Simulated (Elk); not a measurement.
# Optical response of AlAs

Wanted: where AlAs starts to absorb, how strongly, and its refractive index.

Method: DFT, PBE, all-electron APW+lo, Dirac cores, scalar-relativistic bands, independent-particle optical response without local fields, in Elk 11.2.3 (patched build).

### Step 1. The structure

It takes space group F-43m (No. 216, cubic). The conventional cell has a = 5.661 Å, b = 5.661 Å, c = 5.661 Å, α = 90.00°, β = 90.00°, γ = 90.00°. Nearest to As lie 4 Al at 2.45 Å. Nearest to Al lie 4 As at 2.45 Å. Farther neighbours are not listed.

### Step 2. Ground state

First the ground state: is it a metal or has it a gap?

This step: DFT, PBE, all-electron APW+lo, Dirac cores, scalar-relativistic bands, ground state (Elk 11.2.3 (patched build)).

elk.in

```
tasks
  0
  120

xctype
  20

nempty
  12

lorbcnd
  .true.

rgkmax
  7.0

swidth
  0.0018375

maxscl
  100

epsengy
  1e-05

sppath
  './'

avec
  0.000000000000 5.348680823141 5.348680823141
  5.348680823141 0.000000000000 5.348680823141
  5.348680823141 5.348680823141 0.000000000000

atoms
  2
  'As.in'
  1
  0.750000000000 0.750000000000 0.750000000000   0.000 0.000 0.000
  'Al.in'
  1
  0.000000000000 0.000000000000 0.000000000000   0.000 0.000 0.000

ngridk
  11 11 11
```

On the command line:

```
OMP_NUM_THREADS=4 elk
```

Numbers of over 12 decimals in the logs are rounded to 6 here.

The log of the run:

```text
┌─────────────────────────┐
│ Elk code version 11.2.3 │
└─────────────────────────┘

All units are atomic (Hartree, Bohr, etc.)

┌─────────────────────────────────────────────────┐
│ Ground-state run starting from atomic densities │
└─────────────────────────────────────────────────┘

Lattice vectors :
   0.000000000       5.348680823       5.348680823
   5.348680823       0.000000000       5.348680823
   5.348680823       5.348680823       0.000000000

Reciprocal lattice vectors :
 -0.5873584081      0.5873584081      0.5873584081
  0.5873584081     -0.5873584081      0.5873584081
  0.5873584081      0.5873584081     -0.5873584081

Unit cell volume      :    306.0342570
Brillouin zone volume :   0.8105308728

Muffin-tin inner radius fraction :   0.1000000000E-01

Nuclei treated as point charges

Species : 1 (As)
 parameters loaded from : As.in
 name : arsenic
 nuclear charge    :   -33.00000000
 electronic charge :    33.00000000
 atomic mass :    136573.7220
 muffin-tin radius :    2.390657462
 number of radial points in muffin-tin :    993
 inner part over the whole radius :   0.9873314957E-02
 number on inner part of muffin-tin    :    702
 approximate nuclear radius :   0.7712558785E-04
 number of mesh points to nuclear radius :    341
 atomic positions (lattice), magnetic fields (Cartesian) :
  1 :   0.00000000  0.00000000  0.00000000    0.00000000  0.00000000  0.00000000

Species : 2 (Al)
 parameters loaded from : Al.in
 name : aluminium
 nuclear charge    :   -13.00000000
 electronic charge :    13.00000000
 atomic mass :    49184.33496
 muffin-tin radius :    2.191436007
 number of radial points in muffin-tin :    793
 inner part over the whole radius :   0.9832858087E-02
 number on inner part of muffin-tin    :    552
 approximate nuclear radius :   0.5839653600E-04
 number of mesh points to nuclear radius :    244
 atomic positions (lattice), magnetic fields (Cartesian) :
  1 :   0.25000000  0.25000000  0.25000000    0.00000000  0.00000000  0.00000000

Total number of atoms per unit cell :    2
Total muffin-tin volume :    101.3156209
 ratio of muffin-tin to unit cell volume :   0.3310597379

Spin treatment :
 spin-unpolarised

Number of Bravais lattice symmetries :   48
Number of crystal symmetries         :   24
Crystal has no inversion symmetry
Complex Hermitian eigensolver will be used

k-point grid :     11    11    11
k-point offset :    0.000000000       0.000000000       0.000000000
k-point set is reduced with full crystal symmetry group
Total number of k-points :       91

Muffin-tin radius times maximum |G+k| :    7.000000000
 using average radius
Maximum |G+k| for APW functions       :    3.055371981
Maximum (1/2)|G+k|²                   :    4.667648970
Maximum |G| for potential and density :    12.00000000
Constant for pseudocharge density :    7
 order of it for each species :   14  14
 order of it for pair densities of each species (exact exchange by exxq0 0: 14) :   11   8
Radial integration step length :    1

G-vector grid sizes :     30    30    30
Number of G-vectors :     8873

Maximum angular momentum used for
 APW functions            :    8
 outer part of muffin-tin :    6
 inner part of muffin-tin :    2

Total nuclear charge    :   -46.00000000
Total core charge       :    22.00000000
Total valence charge    :    24.00000000
Total excess charge     :    0.000000000
Total electronic charge :    46.00000000

Effective Wigner radius, rₛ :    1.166741201

Number of empty states         :     24
Total number of valence states :     37
Total number of core states    :     22

Conduction state local-orbitals added automatically
Third-order local-orbitals added for an l without core states : F
Total number of local-orbitals :    120

Exchange-correlation functional :     20     0     0
 Perdew-Burke-Ernzerhof, Phys. Rev. Lett. 77, 3865 (1996)
 gradient requirement :    1
 generalised gradient approximation (GGA)

Smearing type :    3
 Fermi-Dirac
Smearing width :   0.1837500000E-02
Effective electronic temperature (K) :    580.2366081

Mixing type :    3
 Broyden mixing, J. Phys. A: Math. Gen. 17, L317 (1984)

Kohn-Sham potential initialised from atomic data

┌──────────────────────────────┐
│ Self-consistent loop started │
└──────────────────────────────┘

┌─────────────────┐
│ Loop number : 1 │
└─────────────────┘

Energies :
 Fermi                       :     0.88473892171471E-01
 sum of occupied eigenvalues :     -1440.9617221206
 electron kinetic            :      2555.7204523597
 core electron kinetic       :      2311.2723239162
 Coulomb                     :     -4957.4173863243
 Coulomb potential           :     -3857.8739417655
 nuclear-nuclear             :     -301.74812129910
 electron-nuclear            :     -5458.7742535290
 Hartree                     :      803.10498850373
 Madelung                    :     -3028.4804154416
 xc potential                :     -138.80823271489
 exchange                    :     -100.45901820386
 correlation                 :     -2.114501
 electron entropic           :    -0.51337817460711E-11
 total energy                :     -2504.2704534335

Density of states at Fermi energy :   0.7287993815E-07
 (states/Hartree/unit cell)

Estimated indirect band gap :   0.7121350026E-01
 from k-point 1 to k-point 46
Estimated direct band gap   :   0.8553578296E-01
 at k-point 1

Charges :
 core                        :    22.00000000
 valence                     :    24.00000000
 interstitial                :    3.035719334
 muffin-tins (core leakage)
  species : 1 (As)
   atom 1                    :    31.78871783     (  0.1535258453E-03)
  species : 2 (Al)
   atom 1                    :    11.17556284     (  0.5061518205E-03)
 total in muffin-tins        :    42.96428067
 total calculated charge     :    45.99926271
 total charge                :    46.00000000
 error                       :   0.7372933084E-03

┌─────────────────┐
│ Loop number : 2 │
└─────────────────┘

Energies :
 Fermi                       :     0.89423517173078E-01
 sum of occupied eigenvalues :     -1440.9101371100
 electron kinetic            :      2554.2264659002
 core electron kinetic       :      2310.4606701989
 Coulomb                     :     -4957.4033109582
 Coulomb potential           :     -3857.8850487757
 nuclear-nuclear             :     -301.74812129910
 electron-nuclear            :     -5458.7347472795
 Hartree                     :      803.07955762043
 Madelung                    :     -3028.4607865703
 xc potential                :     -137.25155423441
 exchange                    :     -100.45797612088
 correlation                 :     -2.114513
 electron entropic           :    -0.52795191554875E-11
 total energy                :     -2505.7493342174

Density of states at Fermi energy :   0.7503661837E-07
 (states/Hartree/unit cell)

Estimated indirect band gap :   0.7097497469E-01
 from k-point 1 to k-point 46
Estimated direct band gap   :   0.8540170770E-01
 at k-point 1

Charges :
 core                        :    22.00000000
 valence                     :    24.00000000
 interstitial                :    3.036899378
 muffin-tins (core leakage)
  species : 1 (As)
   atom 1                    :    31.78663148     (  0.1535654221E-03)
  species : 2 (Al)
   atom 1                    :    11.17646915     (  0.5059705295E-03)
 total in muffin-tins        :    42.96310062
 total calculated charge     :    45.99926300
 total charge                :    46.00000000
 error                       :   0.7370015121E-03

RMS change in Kohn-Sham potential (target) :   0.5479373454     (  0.1000000000E-05)
Absolute change in total energy (target)   :    1.478880784     (  0.1000000000E-04)

[... 12 loops left out ...]

┌──────────────────┐
│ Loop number : 15 │
└──────────────────┘

Energies :
 Fermi                       :     0.182885
 sum of occupied eigenvalues :     -1436.2363036033
 electron kinetic            :      2555.3439238362
 core electron kinetic       :      2311.0324053498
 Coulomb                     :     -4956.7691286925
 Coulomb potential           :     -3858.3729640236
 nuclear-nuclear             :     -301.74812129910
 electron-nuclear            :     -5456.9509411692
 Hartree                     :      801.92993377577
 Madelung                    :     -3027.5826466807
 xc potential                :     -133.20726341583
 exchange                    :     -100.41151917419
 correlation                 :     -2.115672
 electron entropic           :    -0.21755589220030E-09
 total energy                :     -2503.9523961750

Density of states at Fermi energy :   0.3871129420E-05
 (states/Hartree/unit cell)

Estimated indirect band gap :   0.5493724110E-01
 from k-point 1 to k-point 46
Estimated direct band gap   :   0.7561832779E-01
 at k-point 1

Charges :
 core                        :    22.00000000
 valence                     :    24.00000000
 interstitial                :    3.108872905
 muffin-tins (core leakage)
  species : 1 (As)
   atom 1                    :    31.66850899     (  0.1535827886E-03)
  species : 2 (Al)
   atom 1                    :    11.22261811     (  0.4921404612E-03)
 total in muffin-tins        :    42.89112710
 total calculated charge     :    45.99928184
 total charge                :    46.00000000
 error                       :   0.7181618208E-03

RMS change in Kohn-Sham potential (target) :   0.2256087507E-07 (  0.1000000000E-05)
Absolute change in total energy (target)   :   0.6734620001E-05 (  0.1000000000E-04)

Convergence targets achieved

┌──────────────────┐
│ Loop number : 16 │
└──────────────────┘

Energies :
 Fermi                       :     0.182885
 sum of occupied eigenvalues :     -1436.2363040344
 electron kinetic            :      2555.3439232336
 core electron kinetic       :      2311.0324050664
 Coulomb                     :     -4956.7691286465
 Coulomb potential           :     -3858.3729638647
 nuclear-nuclear             :     -301.74812129910
 electron-nuclear            :     -5456.9509412028
 Hartree                     :      801.92993385540
 Madelung                    :     -3027.5826467141
 xc potential                :     -133.20726340328
 exchange                    :     -100.41151917233
 correlation                 :     -2.115672
 electron entropic           :    -0.21755642984146E-09
 total energy                :     -2503.9523967299

Density of states at Fermi energy :   0.3871139599E-05
 (states/Hartree/unit cell)

Estimated indirect band gap :   0.5493723154E-01
 from k-point 1 to k-point 46
Estimated direct band gap   :   0.7561831797E-01
 at k-point 1

Charges :
 core                        :    22.00000000
 valence                     :    24.00000000
 interstitial                :    3.108872858
 muffin-tins (core leakage)
  species : 1 (As)
   atom 1                    :    31.66850903     (  0.1535827882E-03)
  species : 2 (Al)
   atom 1                    :    11.22261811     (  0.4921404527E-03)
 total in muffin-tins        :    42.89112714
 total calculated charge     :    45.99928184
 total charge                :    46.00000000
 error                       :   0.7181617632E-03

┌──────────────────────────────┐
│ Self-consistent loop stopped │
└──────────────────────────────┘

Warning : core states of species 1 leak from the muffin-tin :   0.1535827882E-03

Warning : core states of species 2 leak from the muffin-tin :   0.4921404527E-03

Wrote STATE.OUT
```

Elapsed: 9.8 s, on 4 threads of AMD EPYC 9B45 (Zen 5), shared host; peak memory 0.1 GiB; 33 s of CPU time.

This step gave:

```
total energy           : -2504 Ha
Fermi energy           : 4.977 eV
DOS at the Fermi level : 1.42e-7 states/eV/cell
gap on the k-mesh      : 1.495 eV
direct gap on the mesh : 2.058 eV
```

There is a gap, 1.49 eV on this mesh (points off the mesh can give less), so no carriers' term is needed.

### Step 3. Independent particles

The spectrum is a sum over vertical transitions between filled and empty bands at the fixed density, so many empty bands are needed.

This step: DFT, PBE, all-electron APW+lo, Dirac cores, scalar-relativistic bands, independent-particle optical response without local fields (Elk 11.2.3 (patched build)).

elk.in: that of step 2 with these lines changed.

```diff
@@ -1,4 +1,6 @@
 tasks
-  0
-  120
+  121
+
+optcomp
+  1 1
 
@@ -17,9 +19,7 @@
 swidth
-  0.0018375
+  0.0055124
 
-maxscl
-  100
-
-epsengy
-  1e-05
+wplot
+  400 100 0
+  0.0 0.51449
```

On the command line:

```
OMP_NUM_THREADS=4 elk
```

The log of the run:

```text
┌─────────────────────────────────┐
│ Elk code version 11.2.3 started │
└─────────────────────────────────┘

Info(readinput): the functional depends on the density's gradient
 muffin-tin radial points multiplied by    2.00000
 (not where nrmtscf is given)

┌────────────────────┐
│ Current task : 121 │
└────────────────────┘
Info(checkmt): changed muffin-tin radius of species 1 (As) from   2.4000 to   2.3907
Info(checkmt): changed muffin-tin radius of species 2 (Al) from   2.2000 to   2.1914

Info(findsymcrys): atomic basis shift (lattice) :
  0.2500000000      0.2500000000      0.2500000000
See GEOMETRY.OUT for new atomic positions

Info(dielectric):
 dielectric tensor written to EPSILON_ij.OUT
 optical conductivity written to SIGMA_ij.OUT
 for components
  i = 1, j = 1

┌──────────────────┐
│ Elk code stopped │
└──────────────────┘
```

It took 1.3 s on 4 threads; peak memory 0.04 GiB.

Read-outs, printed or worked out from the files:

* electronic dielectric constant ε∞, mean over x, y and z (by symmetry where fewer were run): 9.893
* main peak of Im epsilon, first axis: 4.229 eV

Values under the direct gap are tails of Lorentzian lines. Table of Im ε, E ∥ x by photon energy; read off at these points:

```csv
photon energy (eV),"Im ε, E ∥ x"
0.00,0
0.50,0.0782
1.00,0.177
1.50,0.346
2.00,1.10
2.50,1.84
3.00,8.03
3.50,12.3
4.00,21.5
4.24,28.4
4.50,19.0
5.00,16.9
5.50,13.3
6.00,6.71
6.50,5.61
7.00,5.17
7.50,3.57
8.00,2.78
8.50,2.10
9.00,2.03
9.50,1.32
10.00,1.47
10.50,0.879
11.00,0.846
11.50,0.523
12.00,0.572
12.50,0.407
13.00,0.397
13.50,0.326
```

The Re ε, E ∥ x by photon energy:

```csv
photon energy (eV),"Re ε, E ∥ x"
0.0,9.89
0.5,10.0
1.0,10.4
1.5,11.3
2.0,12.7
2.5,15.3
3.0,17.4
3.5,18.0
4.0,14.9
4.5,-3.23
5.0,-2.93
5.5,-7.29
6.0,-4.68
6.5,-5.31
7.0,-4.08
7.5,-3.62
8.0,-3.86
8.5,-2.54
9.0,-2.42
9.5,-2.10
10.0,-2.08
10.5,-1.60
11.0,-1.29
11.5,-1.16
12.0,-0.908
12.5,-0.746
13.0,-0.566
13.5,-0.404
```

The reflectivity at normal incidence, E ∥ x has structure finer than the step of the table below, so its rows give means over 0.5 eV, whole bins alone (the curve runs from 0 to 14.0 eV). Peaks (eV: height): 4.34: 57.8, 5.63: 63.8, 6.51: 59.8, 8.12: 63.5, 9.38: 61.7, 10.29: 65.6, 11.52: 65.4.

Reflectivity at normal incidence, E ∥ x against photon energy; means over each step:

```csv
photon energy (eV),"reflectivity at normal incidence, E ∥ x (%)"
0.5,27.0
1.0,27.8
1.5,29.3
2.0,31.5
2.5,35.4
3.0,39.4
3.5,42.9
4.0,50.6
4.5,54.9
5.0,53.6
5.5,59.6
6.0,56.1
6.5,57.2
7.0,55.1
7.5,56.3
8.0,61.1
8.5,57.7
9.0,55.8
9.5,58.8
10.0,58.1
10.5,63.1
11.0,58.6
11.5,63.1
12.0,57.6
12.5,59.4
13.0,55.0
13.5,50.7
```

The refractive index n and extinction k by photon energy:

```csv
photon energy (eV),n,k
0.0,3.15,0
0.5,3.17,0.0123
1.0,3.23,0.0274
1.5,3.36,0.0516
2.0,3.57,0.155
2.5,3.92,0.234
3.0,4.28,0.940
3.5,4.46,1.38
4.0,4.53,2.38
4.5,2.83,3.35
5.0,2.67,3.17
5.5,1.99,3.35
6.0,1.32,2.54
6.5,1.10,2.55
7.0,1.12,2.31
7.5,0.856,2.09
8.0,0.670,2.08
8.5,0.615,1.71
9.0,0.608,1.67
9.5,0.437,1.51
10.0,0.483,1.52
10.5,0.336,1.31
11.0,0.355,1.19
11.5,0.237,1.10
12.0,0.287,0.995
12.5,0.228,0.893
13.0,0.250,0.793
13.5,0.240,0.679
```

Values under the direct gap are tails of Lorentzian lines. The loss function −Im 1/ε at q → 0, E ∥ x by energy loss; read off at these points:

energy loss (eV), loss function −Im 1/ε at q → 0, E ∥ x and a bar:
```
      0.0       0.00 
      0.5       0.00 
      1.0       0.00 
      1.5       0.00 
      2.0       0.01 
      2.5       0.01 
      3.0       0.02 #
      3.5       0.03 #
      4.0       0.03 #
      4.5       0.05 #
      5.0       0.06 #
      5.5       0.06 #
      6.0       0.10 ##
      6.5       0.09 ##
      7.0       0.12 ###
      7.5       0.14 ###
      8.0       0.12 ###
      8.5       0.19 #####
      9.0       0.20 #####
      9.5       0.22 #####
     10.0       0.23 ######
     10.5       0.26 #######
     11.0       0.35 #########
     11.5       0.33 ########
     12.0       0.50 ############
     12.5       0.56 ##############
     13.0       0.83 #####################
     13.5       1.21 ##############################
```

From ε follow the optical constants at some laser and lamp lines:

```csv
wavelength (nm),n,k,R (%),1/α
1064,3.26,0.034,28.2,2.5 µm
800,3.37,0.055,29.5,1.2 µm
633,3.56,0.136,31.5,370 nm
405,4.19,1.040,40.2,31 nm
365,4.40,1.069,41.9,27 nm
248,2.67,3.170,54.6,6.2 nm
193,1.23,2.629,58.6,5.8 nm
```

Below the direct gap, k and the depth come from the tails of the Lorentzian lines, not from transitions.

Rows near the edge hang on the gap, which this functional as a rule makes too small, and phonon-assisted absorption is left out.

### Step 4. Summary of results

| Item | Value |
| --- | --- |
| electronic dielectric constant ε∞, mean over x, y and z (by symmetry where fewer were run) (independent particles) | 9.89 |
| main peak of Im epsilon, first axis | 4.23 eV |

At this level (PBE, independent particles) AlAs has ε∞ = 9.89 and n = 3.20 at 1550 nm, and Im ε peaks at 4.2 eV. On the mesh the gap is 1.49 eV and the least direct gap 2.06 eV, so on this mesh the band edges lie at different points. Distinct maxima of Im ε, read by a parabola through the highest points, lie at 4.23 eV (28) and 4.94 eV (17). Excitons and phonon-assisted transitions are missing, and so are local fields; PBE gaps are as a rule too small, which pulls the onset down and ε∞ up. The sum runs over mesh points, so small or evenly spaced maxima can still be ripples of the mesh.

[Machine, clock and banner lines and Python warnings are left out of the logs.]

[Logs are printed without paths, hosts, clocks, repeated set-up lines and the standing remarks that a program may print on its own settings, such as how far it seeks lower states.]

[Hosts, paths, dates, database ids (printed as entryN), source tags and the programs' standing remarks are cut or masked in the printed files.]
